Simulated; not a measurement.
# Sc_i (4-fold void) (0) in a 48-atom cell of ScF3 (Pm-3m), part 2 of 2

Wanted: the geometry of Sc_i (4-fold void) at charge 0 in ScF3 (Pm-3m), and the states that it brings. We take a cell of 48 host atoms with 1 Sc put in.

Plane-wave PAW DFT, LDA; relaxation and single points of a defect supercell.

So far: The structure; Relaxation, LDA.

## Step 3: Single point on the relaxed structure

Level of this step: plane-wave PAW DFT, LDA; single point of a neutral defect supercell on the structure relaxed with LDA.

This run also reports how far each state near the gap is spread, and the spin density at the nuclei.

Contents of q0_M1.point/input.yaml:

```yaml
crystal:
  checkpoint: "../q0_M1.relax.run"
  host: checkpoint
basis:
  ecutwfc: 420
  xc_grid: 2
hamiltonian:
  xc: lda
kpoints:
  mp_grid: { grid: [1, 1, 1], shift: [0.25, 0.25, 0.25] }
magnetization:
  spin_polarized: true
  initial_magnetization: 1
  spin_locking: { lock_magnetization: hard }
scf:
  occupations: { method: fixed }
  max_iter: 100
output:
  forces: true
  eigenvalues: true
  charged_corrections:
    epsilon: 2.28
    static_epsilon: 7.95
    defect_position: [0.250965, 0.749035, 0.374517]
  eigenstates: { localisation: true }
  populations: true
  efg: {}
  band_densities: [{ bands: [v1, v1] }, { bands: [c1, c1] }]
  write_density: true
  write_potential: true
  volumetric_format: npy
checkpoint:
  write: "../q0_M1.point.run"
  compress: false
  write_wavefunctions: false
  write_every: 100000
```

The run is started by

```bash
$ dft run input.yaml --threads 4 --pin off --max-ram 6594MiB --backend cpu --events-out ev --progress --plain --runs-dir out
```

Numbers of over 12 decimals in the logs are rounded to 6 here.

The log of the run:

```text
[...]
crystal.checkpoint: the structure is that of <dir>, a `relax` run, at its step 25: its result, under lda at a charge of 0 e; 49 atoms read, 0 with a starting moment; no density is read with it (checkpoint.read); crystal.structure_sha256 for this input is
[...]
Crystal: 49 atoms, lattice volume = 752.610 Å³
Basis set: ecut = 420 eV, 14745 PW (Γ), exchange–correlation on 120×120×160 points (8 copies of the dense FFT grid, shifted against one another)
Bands: 247, of which v1, the nominal top of the filled ones, is band 198 counted from 1 (197 counted from 0)
Symmetry: 1 space group operations
[...]
k-points: 1
[...]
Starting moments: Σ|m| = 1 μB on 49 of 49 sites
[...]
SCF iter   1: F=—  HF=-55860.780846 eV  |F-HF|=—  |Δ(HF+E_count)|=         —  Δρ=7.84e-2 (↑7.58e-2 ↓7.84e-2)  dr2=2.72e2  dr2_m=2.34e-1  M=1.000 μB ∫|m|=1.103 μB  β_m=0.30  ethr=3.10e-3  ⟨swp⟩=4.0  Hψ=1468  notcnv=0  defer=80
[...]
SCF iter  20: F=-55820.156380 eV  HF=-55820.156380 eV  |F-HF|=6.33e-10  |Δ(HF+E_count)|=  7.28e-10  Δρ=4.98e-7 (↑4.98e-7 ↓3.26e-7)  dr2=6.83e-9  dr2_m=3.28e-10  M=1.000 μB ∫|m|=1.098 μB  ethr=1.25e-11  ⟨swp⟩=7.0  Hψ=2290  notcnv=0
SCF 1 converged in 20 iterations: F = -55820.156380 eV  dr2 = 6.83e-9
[...]
SCF converged after 20 iterations
[...]
Magnetization: 1.0000 μB (198.0000 up, 197.0000 down)
Absolute magnetization: 1.0950 μB (∫|ρ↑−ρ↓|, with the PAW one-centre terms)
[...]
Per-site moments (μB) at R_I (Å): [(0.036673, 0.815402), (0.027600, 0.814798), (0.023268, 0.810580), [... 46 left out ...]
Free energy (F): -55820.156380 eV
[...]
Internal energy: -55820.156380 eV  (E = F + TS)
E sigma→0 (E₀):  -55820.156380 eV
Fermi energy:    6.782387 (↑ 6.782387, ↓ 6.505706) eV
[...]
--- Forces (eV/Å), atoms counted from 1 ---
  atom   1  Sc     0.00231590    -0.00040903    -0.00338884
  atom   2  Sc     0.00462116     0.00374082     0.00423592
  atom   3  Sc     0.00470539    -0.00386450    -0.00425587
  [... 1 atom left out ...]
  atom   5  Sc    -0.00218706     0.00570367    -0.00109916
  atom   6  Sc    -0.00574341     0.00141149     0.00228938
  [... 2 atoms left out ...]
  atom   9  F     -0.00151930     0.00058335     0.00228529
  [... 1 atom left out ...]
  atom  11  F      0.00222961    -0.00224088    -0.00412652
  [... 2 atoms left out ...]
  atom  14  F     -0.00948755    -0.00515916     0.00540371
  [... 5 atoms left out ...]
  atom  20  F      0.00568076     0.01196519     0.00050283
  atom  21  F     -0.00372703     0.00120892    -0.00328865
  [... 3 atoms left out ...]
  atom  25  Sc     0.00282666     0.00208207     0.00207803
  [... 23 atoms left out ...]
  atom  49  Sc     0.00708367     0.00014401     0.00078345
  max |Σ_I F_I| component: 1.68e-5 eV/Å
--- PAW observables at the nuclei: V_zz in 10²¹ V/m², potentials from the cell's mean, atoms counted from 1 ---
  [... 4 lines on atoms farther from the defect left out ...]
  atom   3  Sc V_zz =    +2.143289   η = 0.3938   by run symmetry: allowed
            electrostatic potential = -2364.399662 V   contact ρ = 48230.630597 e/Å³   contact ρ_s (e/Å³): all electrons -0.015843, valence +0.027379
  [... 2 lines on atoms farther from the defect left out ...]
  atom   5  Sc V_zz =    +2.939108   η = 0.5086   by run symmetry: allowed
[...]
atom   6  Sc V_zz =    -1.594392   η = 0.8726   by run symmetry: allowed
[...]
atom   9  F  V_zz =    -4.237724   η = 0.5654   by run symmetry: allowed
[...]
atom  11  F  V_zz =    -4.351458   η = 0.6026   by run symmetry: allowed
[...]
atom  14  F  V_zz =    -4.822917   η = 0.5874   by run symmetry: allowed
[...]
atom  20  F  V_zz =    -3.908998   η = 0.0847   by run symmetry: allowed
[...]
atom  21  F  V_zz =    -4.427081   η = 0.2674   by run symmetry: allowed
[...]
atom  25  Sc V_zz =    -1.463173   η = 0.5326   by run symmetry: allowed
[...]
atom  49  Sc V_zz =    +5.560517   η = 0.5026   by run symmetry: allowed
[...]
--- Band table (eV) ---
[...]
--- Löwdin populations: 49 sites ---
  site symbol       q [e]    m [muB]
     0     Sc      9.6576     0.0616
     1     Sc      9.6596     0.0468
     2     Sc      9.8359     0.0455
  [... 1 atom left out ...]
     4     Sc      9.7687     0.0257
     5     Sc      9.7027     0.0596
  [... 2 atoms left out ...]
     8      F      7.4221     0.0006
  [... 1 atom left out ...]
    10      F      7.4321     0.0005
  [... 2 atoms left out ...]
    13      F      7.4649    -0.0012
  [... 5 atoms left out ...]
    19      F      7.3994     0.0027
    20      F      7.4471     0.0007
  [... 3 atoms left out ...]
    24     Sc      9.7058     0.0824
  [... 23 atoms left out ...]
    48     Sc     10.0328     0.2516
  spilling = 0.002282 (of n_electrons = 395.000000)
--- Band densities, each state counted as filled ---
  window                                       electrons  max residual (eV)  cut levels
  bands: [v1, v1]                    1.000000 + 1.000000             2.0e-4           0
  bands: [c1, c1]                    1.000000 + 1.000000             2.3e-4           0
```

Run time: 48 s. Hardware: 4 threads of Arm Neoverse V2, shared host; peak memory 2 GiB; 3.1 min of CPU time.

From eigenstates.tsv, first k-point; energies on the run's zero. The participation number counts the atoms that a state is spread over, of 49; bands count from 0.

| spin | band | energy (eV) | occupation | participation | largest share on | share |
| --- | --- | --- | --- | --- | --- | --- |
| down | 191 | -0.056 | 1.00 | 10.3 | F38 | 0.18 |
| down | 192 | -0.046 | 1.00 | 11.9 | F17 | 0.18 |
| down | 193 | -0.030 | 1.00 | 16.6 | F48 | 0.13 |
| down | 194 | 0.046 | 1.00 | 13.1 | F22 | 0.14 |
| down | 195 | 0.112 | 1.00 | 12.0 | F45 | 0.13 |
| down | 196 | 6.506 | 1.00 | 6.1 | Sc49 | 0.33 |
| down | 197 | 6.893 | 0.00 | 16.3 | Sc26 | 0.10 |
| down | 198 | 6.909 | 0.00 | 15.6 | Sc26 | 0.11 |
| down | 199 | 6.918 | 0.00 | 15.2 | Sc29 | 0.12 |
| down | 200 | 6.962 | 0.00 | 15.3 | Sc26 | 0.13 |
| down | 201 | 7.103 | 0.00 | 8.1 | Sc49 | 0.33 |
| up | 192 | -0.045 | 1.00 | 12.1 | F17 | 0.18 |
| up | 193 | -0.030 | 1.00 | 16.8 | F48 | 0.13 |
| up | 194 | 0.046 | 1.00 | 13.1 | F22 | 0.14 |
| up | 195 | 0.113 | 1.00 | 12.0 | F45 | 0.14 |
| up | 196 | 6.441 | 1.00 | 5.6 | Sc49 | 0.35 |
| up | 197 | 6.782 | 1.00 | 15.7 | Sc49 | 0.17 |
| up | 198 | 6.846 | 0.00 | 11.0 | Sc49 | 0.25 |
| up | 199 | 6.874 | 0.00 | 14.4 | Sc26 | 0.13 |
| up | 200 | 6.894 | 0.00 | 13.7 | Sc28 | 0.13 |
| up | 201 | 6.931 | 0.00 | 13.1 | Sc26 | 0.16 |
| up | 202 | 7.060 | 0.00 | 16.7 | Sc28 | 0.11 |

Under LDA at one point at (¼, ¼, ¼), the highest filled state is spin up, spread over 16 of 49 atoms, and the lowest empty one, 0.06 eV above it, is spin up, spread over 11 of 49 atoms.

Valence electrons by atom (Löwdin), nearest atoms first, with the excess over far atoms of the same element, which can also hold differences between inequivalent host sites (the log counts sites from 0):

| atom | distance from the centre (Å) | electrons | excess |
| --- | --- | --- | --- |
| Sc49 | 0.98 | 10.033 | 0.371 |
| F21 | 1.69 | 7.447 | 0.012 |
| F11 | 1.90 | 7.432 | -0.003 |
| F9 | 2.07 | 7.422 | -0.013 |
| F20 | 2.18 | 7.399 | -0.035 |
| Sc6 | 2.86 | 9.703 | 0.041 |
| Sc3 | 2.86 | 9.836 | 0.174 |
| Sc5 | 2.91 | 9.769 | 0.107 |

The largest moments in the atoms' spheres: Sc49 0.13, Sc28 0.05, Sc25 0.05, Sc26 0.04, Sc27 0.04, Sc29 0.04 μB.

Isotropic hyperfine couplings from the contact spin densities (Fermi contact term with core polarisation, no dipolar part), the largest:

| atom | isotope | distance from the centre (Å) | contact spin density (e/Å³) | A (MHz) |
| --- | --- | --- | --- | --- |
| Sc49 | 45Sc | 0.98 | 0.338 | 54.4 |
| F34 | 19F | 4.46 | 0.0238 | 14.9 |
| F32 | 19F | 4.44 | 0.0216 | 13.4 |
| F43 | 19F | 4.60 | 0.0205 | 12.8 |
| Sc28 | 45Sc | 4.80 | -0.0704 | -11.3 |
| F20 | 19F | 2.18 | 0.0178 | 11.1 |
| F18 | 19F | 3.44 | 0.0173 | 10.8 |
| Sc26 | 45Sc | 4.81 | -0.0619 | -10.0 |
| Sc27 | 45Sc | 4.90 | -0.0558 | -9.0 |
| Sc30 | 45Sc | 4.92 | -0.0528 | -8.5 |

Spin density in the bc plane at fractional x = 0.251, through the centre, with atoms of F and Sc within 0.45 Å of it.

Values in units of 1e-2 e/Å³, 13 rows by 16 columns, each cell a mean:
```
 0.0  0.0  0.0  0.0  0.0  0.0  0.0  0.0  0.0  0.0  0.0  0.0  0.0  0.0 -0.2 -0.2
 0.0  0.0  0.0  0.0  0.0  0.0  0.0  0.0  0.0  0.0  0.0  0.0  0.0  0.0  0.0  0.0
 0.0  0.0  0.0  0.0  0.0  0.0  0.0  0.0 -0.1 -0.1  0.0  0.0  0.0  0.0  0.0  0.0
 0.0  0.0  0.0  0.0  0.0  0.0  0.0  0.0  0.0  0.0  0.0  0.0  0.0  0.0  0.0  0.0
 0.0  0.0  0.0 -0.2  0.0  0.0  0.1  0.3  0.3  0.2  0.1  0.0  0.0  0.0  0.0  0.0
 0.0  0.0  0.0  0.0  0.0  0.0  0.2  0.8  1.8  1.8  0.5  0.1  0.0  0.0  0.0  0.0
 0.0  0.0  0.0  0.0  0.0  0.0  0.1  0.5  2.5  8.7  4.0  1.1  0.1  0.0  0.0  0.0
 0.0  0.0  0.0  0.0  0.0  0.0  0.0  0.0  0.2  2.9  8.9  6.0  0.7  0.0  0.2  0.0
 0.0  0.0  0.0  0.0  0.0  0.0  0.0  0.0  0.1  0.1  0.9  4.7  2.4  0.6  0.1  0.0
 0.0  0.0  0.0  0.0  0.0  0.0  0.0  0.0  0.2  0.3  0.4  0.4  0.6  0.4  0.2  0.1
 0.0  0.0  0.0  0.0  0.0  0.0  0.0  0.0  0.0  0.0  0.1  0.0  0.1  0.1  0.1  0.0
 0.0  0.0  0.0 -0.1 -0.2  0.0  0.0  0.0  0.0  0.0  0.0  0.0  0.0  0.0  0.0  0.0
 0.0  0.0  0.0  0.0  0.0  0.0  0.0  0.0  0.0  0.0  0.0  0.0  0.0  0.0  0.0  0.0
```
Columns run along b (8.9 Å), rows up along c (11.2 Å). Atoms in or near the plane, at fractional coordinates: F at (0.26, 0.12), F at (0.59, 0.26), F at (0.88, 0.46), F at (0.24, 0.65), F at (0.58, 0.79), F at (0.93, 0.95), Sc at (0.64, 0.44).

Electrostatic potential energy in the bc plane at fractional x = 0.251, through the centre, with atoms of F and Sc within 0.45 Å of it. With pseudopotentials it is smooth inside the atoms' cores, unlike the true potential.

Values in eV, 13 rows by 16 columns, each cell a mean:
```
  3  10  10  10  10  10  10  10  10  10  10  10   9   3 -32 -33
  7  10  10  10  10  10  10   9   5   4   9  10  10   9   4  -3
 10  10  10  10  10  10  10   8 -21 -35  -8   9  10  10  10  10
 10  10   7  -2   4   9  10   9   6  -6   1   9   9  10  10  10
  9   9   2 -32 -32   3   9   9   8   8   8   9   9   9   9   9
  9   9   9   5  -1   7   8   7   5   3   4   7   8   8   8   9
  9   9   9   9   9   9   8   6  -3 -22 -24  -8   2 -22 -23   2
  8   9   9   9   9   9   9   7  -1 -25 -38 -29  -3  -9 -22  -2
  9   9   9  10  10   9   9   8   1  -9  -7  -5   2   6   8   9
 10  10  10   9  10  10  10   9 -11 -37 -21   7   7   8   9   9
 10   9   9  -3  -5   8  10  10   9   1   2   9   9   9   9   9
 10  10   8 -16 -36 -11   9  10  10  10  10  10  10  10   9  10
 10  10  10   9   4   7  10  10  10  10  10  10   9   8   0   5
```
Columns run along b (8.9 Å; values clipped at the 3rd and 97th percentile), rows up along c (11.2 Å). Atoms in or near the plane, at fractional coordinates: F at (0.26, 0.12), F at (0.59, 0.26), F at (0.88, 0.46), F at (0.24, 0.65), F at (0.58, 0.79), F at (0.93, 0.95), Sc at (0.64, 0.44).

Valence density in the bc plane at fractional x = 0.251, through the centre, with atoms of F and Sc within 0.45 Å of it. It is the smooth field of the valence electrons, not physical close to the nuclei.

Values in units of 1e0 e/Å³, 13 rows by 16 columns, each cell a mean:
```
0.7 0.0 0.0 0.0 0.0 0.0 0.0 0.0 0.0 0.0 0.0 0.0 0.0 0.7 6.5 6.7
0.3 0.0 0.0 0.0 0.0 0.0 0.0 0.1 0.5 0.5 0.1 0.0 0.0 0.1 0.6 1.2
0.0 0.0 0.0 0.0 0.0 0.0 0.0 0.3 3.6 8.5 1.9 0.1 0.0 0.0 0.0 0.0
0.0 0.0 0.3 1.2 0.6 0.1 0.0 0.0 0.4 1.7 0.8 0.1 0.0 0.0 0.0 0.0
0.0 0.0 0.7 6.5 6.6 0.7 0.1 0.0 0.0 0.0 0.0 0.0 0.0 0.0 0.0 0.0
0.0 0.0 0.1 0.5 1.0 0.3 0.1 0.0 0.0 0.1 0.0 0.0 0.1 0.2 0.1 0.0
0.0 0.0 0.0 0.0 0.0 0.0 0.0 0.1 0.3 2.0 2.8 0.7 0.5 3.9 5.1 0.7
0.1 0.0 0.0 0.0 0.0 0.0 0.0 0.1 0.2 2.6 6.0 3.0 0.4 1.9 4.6 1.1
0.0 0.0 0.0 0.0 0.0 0.0 0.0 0.1 0.7 1.3 0.8 0.4 0.1 0.1 0.1 0.1
0.0 0.0 0.0 0.0 0.0 0.0 0.0 0.1 2.1 8.6 3.4 0.2 0.0 0.0 0.0 0.0
0.0 0.0 0.2 1.3 1.7 0.3 0.0 0.0 0.2 0.8 0.7 0.1 0.0 0.0 0.0 0.0
0.0 0.0 0.2 3.2 8.4 2.1 0.1 0.0 0.0 0.0 0.0 0.0 0.0 0.0 0.0 0.0
0.1 0.0 0.0 0.2 0.6 0.4 0.1 0.0 0.0 0.0 0.0 0.0 0.0 0.3 0.9 0.5
```
Columns run along b (8.9 Å), rows up along c (11.2 Å). Atoms in or near the plane, at fractional coordinates: F at (0.26, 0.12), F at (0.59, 0.26), F at (0.88, 0.46), F at (0.24, 0.65), F at (0.58, 0.79), F at (0.93, 0.95), Sc at (0.64, 0.44).

## Step 4: What came out

| Property | Result |
| --- | --- |
| charge | 0 |
| total moment | 1.00 μB, locked in the input |
| energy gained in the first finished relaxation of this state as set up | 1.84 eV, from the start as set up |
| largest displacement from the places given at the start | 0.99 Å |
| neighbours of Sc49 | F 2.13, F 2.19, F 2.20, F 2.20, F 2.22, F 2.22 Å |
| highest filled state at the first k-point | spin up, spread over 16 of 49 atoms |
| lowest empty state at the first k-point | 0.06 eV above it, spin up, spread over 11 of 49 atoms |

At charge 0 the cell relaxes by 1.84 eV from its start (a figure that depends in part on that start) in its first finished relaxation; after the last one (LDA) atoms stand up to 0.99 Å from the places given at the start; at the first k-point the highest filled state is spread over 16 of 49 atoms and the lowest empty one lies 0.06 eV above it. The energy fell by 1.842 eV from the randomly displaced start; against the sites as typed, Sc49 ends farthest off, by 0.99 Å, once the mean shift is taken out. Sc49 ends 0.98 Å from where it was put, so the defect's name tells the start alone. Under LDA the spin or a carrier reads as spread out; as far as it is, those hyperfine couplings shrink as the cell grows and aren't those of a centre alone. Keep in mind: one k-point off the zone centre stands for the whole zone; the images are only 8.9 Å apart; LDA makes the gap too small and tends to spread out bound carriers.

[Logs are printed without paths, hosts, clocks, repeated set-up lines and the standing remarks that a program may print on its own settings, such as how far it seeks lower states.]

[Hosts, paths, dates, database ids (printed as entryN), source tags and the programs' standing remarks are cut or masked in the printed files.]

[A defect's name tells the site on which it was built; relaxed atoms can leave that site.]

[For some hosts the program warned that the k-mesh of the response run may be too coarse for force constants and the static dielectric constant; such warnings are not shown here.]
